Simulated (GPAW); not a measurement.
## NaF (Villiaumite): changed settings of a GW run in GPAW

A base run on NaF (Villiaumite), then changed inputs.

Method: PBE and many-body steps on it, plane waves, in GPAW 26.7.0.

The database entry behind the starting cell differs from later determinations by our own check (0.1 to 0.3 % short, probably kX units), so it need not match the best structure at ambient conditions.

## Step 1: Set-up

The structure is cubic, space group Fm-3m (No. 225). Conventional cell: a = 4.620 Å, b = 4.620 Å, c = 4.620 Å, α = 90.00°, β = 90.00°, γ = 90.00°. Nearest to Na lie 6 F at 2.31 Å. Nearest to F lie 6 Na at 2.31 Å. Farther neighbours and most contacts between anions are not listed.

Structure file:

```
Na F
1.0
     0.00000    2.31000    2.31000
     2.31000    0.00000    2.31000
     2.31000    2.31000    0.00000
Na F
1 1
Direct
  0.00000 0.00000 0.00000
  0.50000 0.50000 0.50000
```

The cell and positions come from the Crystallography Open Database and are kept as given unless a step says otherwise.

## Step 2: Base

This step: GPAW 26.7.0; G0W0 on PBE, plane waves, PAW.

Now the one-shot GW correction: screening in the RPA, then the self-energy of the levels asked for.

run.py reads:

```python
import json
import numpy as np
from gpaw.mpi import world
from gpaw.response.g0w0 import G0W0

gw = G0W0('full.gpw',
    filename='gw',
    kpts=[0],
    bands=(5, 9),
    ecut=105,
    nbands=60,
    integrate_gamma='WS',
    ppa=True)
gw.calculate()
res = {mode: {k: v for k, v in r.items() if k != 'sigma_eskwn'}
       for mode, r in gw.all_results.items()}

if world.rank == 0:
    with open('result.json', 'w') as f:
        json.dump(res, f, default=lambda x: x.tolist())
```

The run is started by

```sh
> mpirun -n 4 gpaw python run.py
```

Numbers of over 12 decimals in the logs are rounded to 6 here.

Output:

```text
Using integrator: PointIntegrator
FrequencyGridDescriptor(from 0.000+0.000j to 0.000+27.211j eV, 2 points)
Nonperiodic BCs:  [False False False]
Using integrator: PointIntegrator
FrequencyGridDescriptor(from 0.000+0.000j to 0.000+27.211j eV, 2 points)
Nonperiodic BCs:  [False False False]
  ___  _ _ _
 |   || | | |
 | | || | | |
 |__ ||_____|
 |___|

BZ k-points: Symmetries present (total): 48

  [... matrices ...]
216 k-points: 6 x 6 x 6 Monkhorst-Pack grid + [1/12,1/12,1/12]
16 k-points in the irreducible part of the Brillouin zone
       k-points in crystal coordinates                weights
   0:     0.00000000    0.00000000    0.00000000          1/216
   1:     0.16666667    0.16666667    0.00000000          6/216
   2:     0.16666667    0.16666667    0.16666667          8/216
   3:     0.33333333    0.16666667    0.16666667         12/216
   4:     0.33333333    0.33333333   -0.33333333         12/216
   5:     0.33333333    0.33333333    0.00000000          6/216
   6:     0.33333333    0.33333333    0.16666667         24/216
   7:     0.33333333    0.33333333    0.33333333          8/216
   8:     0.50000000    0.33333333   -0.33333333         24/216
   9:     0.50000000    0.33333333   -0.16666667         12/216
          ...
  15:     0.50000000    0.50000000    0.50000000          4/216

Distributing spins, k-points and bands (1 x 1 x 4) over 4 processes
Number of blocks: 1

Quasi particle states:
k-points (IBZ indices): [0]
Band range: (5, 9)
  [... matrices ...]
Computational parameters:
Plane wave cut-off: 105 eV
Number of bands: 60
Coulomb cutoff: None
Broadening: 0.1 eV

fxc modes: GW
Kernel: RPA
Using Godby-Needs plasmon-pole approximation:
  Fitting energy: i*E0, E0 = 1.000 Hartree
Summing all q:

Calculating screened Coulomb potential
No Coulomb truncation
FrequencyGridDescriptor(from 0.000+0.000j to 0.000+27.211j eV, 2 points)
Removing empty qpoint cache files...

Calculating chi0 body with:
    Ground state adapter containing:
    Number of spins: 1
    Number of kpoints: 216
    Number of irreducible kpoints: 16
    Number of completely occupied states: 7
    Number of partially occupied states: 7
    Occupied states memory: 0.8544921875 M / cpu

    Linear response parametrization:
    q_c: [1.3877787807814457e-17, 1.3877787807814457e-17, 1.3877787807814457e-17]
    Number of frequency points: 2
    Planewave cutoff: 105.0
    Number of bands: 60
    Number of planewaves: 59
    Broadening (eta): 1e-06
    comm.size: 4
    kncomm.size: 4
    blockcomm.size: 1

    Memory estimate of potentially large arrays:
        chi0_wGG: 0.106232 M / cpu
Integrating chi0 body.

Symmetries of q_c:
    Direct symmetries (Uq -> q): 48
    Indirect symmetries (TUq -> q): 0
In total 48 allowed symmetries.

  [... matrices ...]
16 groups of equivalent kpoints. 92.592593% reduction.

Integral kind: response function
Integrating chi0 head and wings.

Symmetries of q_c:
    Direct symmetries (Uq -> q): 48
    Indirect symmetries (TUq -> q): 0
In total 48 allowed symmetries.

  [... matrices ...]
16 groups of equivalent kpoints. 92.592593% reduction.

Integral kind: response function wings

Calculating chi0 body with:
    Ground state adapter containing:
    Number of spins: 1
    Number of kpoints: 216
    Number of irreducible kpoints: 16
    Number of completely occupied states: 7
    Number of partially occupied states: 7
[... the further q-points ...]

Results:
f:      Occupation numbers
eps:     KS-eigenvalues [eV]
vxc:     KS vxc [eV]
exx:     Exact exchange [eV]
sigma:   Self-energies [eV]
dsigma:  Self-energy derivatives
Z:       Renormalization factors
qp:      QP-energies [eV]

k-point 0 (0): (0.000, 0.000, 0.000)                GW
band       f     eps     vxc     exx   sigma  dsigma       Z      qp
                                                                   GW
   5   1.000  -1.693 -23.643 -31.320   4.554  -0.217   0.821  -4.260
   6   1.000  -1.693 -23.643 -31.320   4.554  -0.217   0.821  -4.260
   7   0.000   4.685 -10.175  -5.932  -2.611  -0.105   0.905   6.163
   8   0.000  17.389  -7.141  -2.148  -3.059  -0.088   0.919  19.166
```

Wall time 35 s (4 MPI ranks of Intel Xeon Platinum 8259CL at 2.50GHz (Skylake/Cascade Lake), shared host); peak memory 1.2 GiB.

Numbers from this step:

| Item | Value |
| --- | --- |
| G0W0 gap on the points computed | 10.42 eV |
| least direct G0W0 gap on the computed points | 10.42 eV |
| Z at the valence top | 0.8215 |
| Z at the conduction bottom | 0.9052 |
| starting gap on the mesh | 6.378 eV |
| k of the valence top | 0, 0, 0 |
| k of the conduction bottom | 0, 0, 0 |

The gap on the mesh goes from 6.38 eV to 10.42 eV, a correction of +4.04 eV.

## Step 3: Fit frequency of the plasmon pole

run.py: that of step 2 with these lines changed.

```diff
@@ -9,6 +9,7 @@
     bands=(5, 9),
-    ecut=105,
-    nbands=60,
+    ecut=140,
+    nbands=92,
     integrate_gamma='WS',
-    ppa=True)
+    ppa=True,
+    E0=15.0)
 gw.calculate()
```

The run is started by

```sh
> mpirun -n 4 gpaw python run.py
```

Output:

```text
Using integrator: PointIntegrator
FrequencyGridDescriptor(from 0.000+0.000j to 0.000+15.000j eV, 2 points)
Nonperiodic BCs:  [False False False]
Using integrator: PointIntegrator
FrequencyGridDescriptor(from 0.000+0.000j to 0.000+15.000j eV, 2 points)
Nonperiodic BCs:  [False False False]
  ___  _ _ _
 |   || | | |
 | | || | | |
 |__ ||_____|
 |___|

BZ k-points: Symmetries present (total): 48

  [... matrices ...]
216 k-points: 6 x 6 x 6 Monkhorst-Pack grid + [1/12,1/12,1/12]
16 k-points in the irreducible part of the Brillouin zone
       k-points in crystal coordinates                weights
   0:     0.00000000    0.00000000    0.00000000          1/216
   1:     0.16666667    0.16666667    0.00000000          6/216
   2:     0.16666667    0.16666667    0.16666667          8/216
[...]
9:     0.50000000    0.33333333   -0.16666667         12/216
          ...
  15:     0.50000000    0.50000000    0.50000000          4/216

Distributing spins, k-points and bands (1 x 1 x 4) over 4 processes
Number of blocks: 1

Quasi particle states:
k-points (IBZ indices): [0]
Band range: (5, 9)
  [... matrices ...]
Computational parameters:
Plane wave cut-off: 140 eV
Number of bands: 92
Coulomb cutoff: None
Broadening: 0.1 eV

fxc modes: GW
Kernel: RPA
Using Godby-Needs plasmon-pole approximation:
  Fitting energy: i*E0, E0 = 0.551 Hartree
Summing all q:

Calculating screened Coulomb potential
No Coulomb truncation
FrequencyGridDescriptor(from 0.000+0.000j to 0.000+15.000j eV, 2 points)
Removing empty qpoint cache files...

Calculating chi0 body with:
    Ground state adapter containing:
    Number of spins: 1
    Number of kpoints: 216
    Number of irreducible kpoints: 16
    Number of completely occupied states: 7
    Number of partially occupied states: 7
    Occupied states memory: 0.8544921875 M / cpu

    Linear response parametrization:
    q_c: [1.3877787807814457e-17, 1.3877787807814457e-17, 1.3877787807814457e-17]
    Number of frequency points: 2
    Planewave cutoff: 140.0
    Number of bands: 92
    Number of planewaves: 89
    Broadening (eta): 1e-06
    comm.size: 4
    kncomm.size: 4
    blockcomm.size: 1

    Memory estimate of potentially large arrays:
        chi0_wGG: 0.241730 M / cpu
Integrating chi0 body.

Symmetries of q_c:
    Direct symmetries (Uq -> q): 48
    Indirect symmetries (TUq -> q): 0
In total 48 allowed symmetries.

  [... matrices ...]
16 groups of equivalent kpoints. 92.592593% reduction.

Integral kind: response function
Integrating chi0 head and wings.

Symmetries of q_c:
    Direct symmetries (Uq -> q): 48
    Indirect symmetries (TUq -> q): 0
In total 48 allowed symmetries.

  [... matrices ...]
16 groups of equivalent kpoints. 92.592593% reduction.

Integral kind: response function wings

Calculating chi0 body with:
    Ground state adapter containing:
    Number of spins: 1
    Number of kpoints: 216
    Number of irreducible kpoints: 16
    Number of completely occupied states: 7
    Number of partially occupied states: 7
[... the further q-points ...]

Results:
f:      Occupation numbers
eps:     KS-eigenvalues [eV]
vxc:     KS vxc [eV]
exx:     Exact exchange [eV]
sigma:   Self-energies [eV]
dsigma:  Self-energy derivatives
Z:       Renormalization factors
qp:      QP-energies [eV]

k-point 0 (0): (0.000, 0.000, 0.000)                GW
band       f     eps     vxc     exx   sigma  dsigma       Z      qp
                                                                   GW
   5   1.000  -1.693 -23.643 -31.320   4.525  -0.241   0.806  -4.234
   6   1.000  -1.693 -23.643 -31.320   4.525  -0.241   0.806  -4.234
   7   0.000   4.685 -10.175  -5.932  -2.553  -0.117   0.895   6.198
   8   0.000  17.389  -7.141  -2.148  -3.075  -0.126   0.888  19.093
```

Wall time 53 s (4 MPI ranks); peak memory 1.1 GiB; 3.6 min of CPU time.

This step gave:

```yaml
g0w0_gap_on_the_points_computed: 10.43 eV
least_direct_g0w0_gap_on_the_computed_points: 10.43 eV
z_at_the_valence_top: 0.8057
z_at_the_conduction_bottom: 0.8952
starting_gap_on_the_mesh: 6.378 eV
k_of_the_valence_top: 0, 0, 0
k_of_the_conduction_bottom: 0, 0, 0
```

Against G0W0 in GPAW (6×6×6 mesh, 60 bands, screening to 105 eV, Godby-Needs plasmon pole), the gap moves by +0.009 eV.

## Step 4: No empty band in the sums

run.py: that of step 3 with these lines changed.

```diff
@@ -10,6 +10,5 @@
     ecut=140,
-    nbands=92,
+    nbands=7,
     integrate_gamma='WS',
-    ppa=True,
-    E0=15.0)
+    ppa=True)
 gw.calculate()
```

The run is started by

```sh
> mpirun -n 4 gpaw python run.py
```

Output:

```text
Using integrator: PointIntegrator
FrequencyGridDescriptor(from 0.000+0.000j to 0.000+27.211j eV, 2 points)
Nonperiodic BCs:  [False False False]
Using integrator: PointIntegrator
FrequencyGridDescriptor(from 0.000+0.000j to 0.000+27.211j eV, 2 points)
Nonperiodic BCs:  [False False False]
  ___  _ _ _
 |   || | | |
 | | || | | |
 |__ ||_____|
 |___|

BZ k-points: Symmetries present (total): 48

  [... matrices ...]
216 k-points: 6 x 6 x 6 Monkhorst-Pack grid + [1/12,1/12,1/12]
16 k-points in the irreducible part of the Brillouin zone
       k-points in crystal coordinates                weights
   0:     0.00000000    0.00000000    0.00000000          1/216
   1:     0.16666667    0.16666667    0.00000000          6/216
   2:     0.16666667    0.16666667    0.16666667          8/216
[...]
9:     0.50000000    0.33333333   -0.16666667         12/216
          ...
  15:     0.50000000    0.50000000    0.50000000          4/216

Distributing spins, k-points and bands (1 x 1 x 4) over 4 processes
Number of blocks: 1

Quasi particle states:
k-points (IBZ indices): [0]
Band range: (5, 9)
  [... matrices ...]
Computational parameters:
Plane wave cut-off: 140 eV
Number of bands: 7
Coulomb cutoff: None
Broadening: 0.1 eV

fxc modes: GW
Kernel: RPA
Using Godby-Needs plasmon-pole approximation:
  Fitting energy: i*E0, E0 = 1.000 Hartree
Summing all q:

Calculating screened Coulomb potential
No Coulomb truncation
FrequencyGridDescriptor(from 0.000+0.000j to 0.000+27.211j eV, 2 points)
Removing empty qpoint cache files...

Calculating chi0 body with:
    Ground state adapter containing:
    Number of spins: 1
    Number of kpoints: 216
    Number of irreducible kpoints: 16
    Number of completely occupied states: 7
    Number of partially occupied states: 7
    Occupied states memory: 0.8544921875 M / cpu

    Linear response parametrization:
    q_c: [1.3877787807814457e-17, 1.3877787807814457e-17, 1.3877787807814457e-17]
    Number of frequency points: 2
    Planewave cutoff: 140.0
    Number of bands: 7
    Number of planewaves: 89
    Broadening (eta): 1e-06
    comm.size: 4
    kncomm.size: 4
    blockcomm.size: 1

    Memory estimate of potentially large arrays:
        chi0_wGG: 0.241730 M / cpu
Integrating chi0 body.

Symmetries of q_c:
    Direct symmetries (Uq -> q): 48
    Indirect symmetries (TUq -> q): 0
In total 48 allowed symmetries.

  [... matrices ...]
16 groups of equivalent kpoints. 92.592593% reduction.

Integral kind: response function
Integrating chi0 head and wings.

Symmetries of q_c:
    Direct symmetries (Uq -> q): 48
    Indirect symmetries (TUq -> q): 0
In total 48 allowed symmetries.

  [... matrices ...]
16 groups of equivalent kpoints. 92.592593% reduction.

Integral kind: response function wings

Calculating chi0 body with:
    Ground state adapter containing:
    Number of spins: 1
    Number of kpoints: 216
    Number of irreducible kpoints: 16
    Number of completely occupied states: 7
    Number of partially occupied states: 7
[... the further q-points ...]

Results:
f:      Occupation numbers
eps:     KS-eigenvalues [eV]
vxc:     KS vxc [eV]
exx:     Exact exchange [eV]
sigma:   Self-energies [eV]
dsigma:  Self-energy derivatives
Z:       Renormalization factors
qp:      QP-energies [eV]

k-point 0 (0): (0.000, 0.000, 0.000)                GW
band       f     eps     vxc     exx   sigma  dsigma       Z      qp
                                                                   GW
   5   1.000  -1.693 -23.643 -31.320     nan     nan     nan     nan
   6   1.000  -1.693 -23.643 -31.320     nan     nan     nan     nan
   7   0.000   4.685 -10.175  -5.932     nan     nan     nan     nan
   8   0.000  17.389  -7.141  -2.148     nan     nan     nan     nan
```

Wall time 15 s (4 MPI ranks); peak memory 1.2 GiB.

The run ended normally, though the input holds a fault or crude settings.

The fault put into this input: no empty band in the sums.

## Step 5: The runs together

Times are wall times on 4 MPI ranks of Intel Xeon Platinum 8259CL at 2.50GHz (Skylake/Cascade Lake), shared host, good to a factor of about two.

| run | mesh | bands | screening cutoff (eV) | DFT gap (eV) | gap on the mesh (eV) | direct (eV) | time |
| --- | --- | --- | --- | --- | --- | --- | --- |
| base | 6×6×6 | 60 | 105 | 6.378 | 10.422 | 10.422 | 35 s |
| fit frequency of the plasmon pole | 6×6×6 | 92 | 140 | 6.378 | 10.431 | 10.431 | 53 s |

## Step 6: Summary of results

| Property | Result |
| --- | --- |
| base | 10.422 eV |
| fit frequency of the plasmon pole | 10.431 eV |
| known limits | not at the basis limit |

What this shows: Fit frequency of the plasmon pole: +0.009 eV against base (keys changed: ecut_chi, nbands and E0; the shift is their joint effect). Bands and cutoff are finite, so the gap is not at the basis limit. The miss can reach some tenths of an eV and take either sign; the mesh is an error of its own. These stock PAW sets were not made for GW. In the G0W0 runs levels were corrected at 1 k point alone, so a gap called «on the mesh» is the least over those, and an edge elsewhere would be missed.

[Paths, hosts, dates, memory and timing lines, banners, echoed tables and standing remarks are left out of the program output.]

[Logs are printed without paths, hosts, clocks, repeated set-up lines and the standing remarks that a program may print on its own settings, such as how far it seeks lower states.]

[Runs of the session that timed out or met a known fault of the program may be left out.]

[Hosts, paths, dates, database ids (printed as entryN), source tags and the programs' standing remarks are cut or masked in the printed files.]
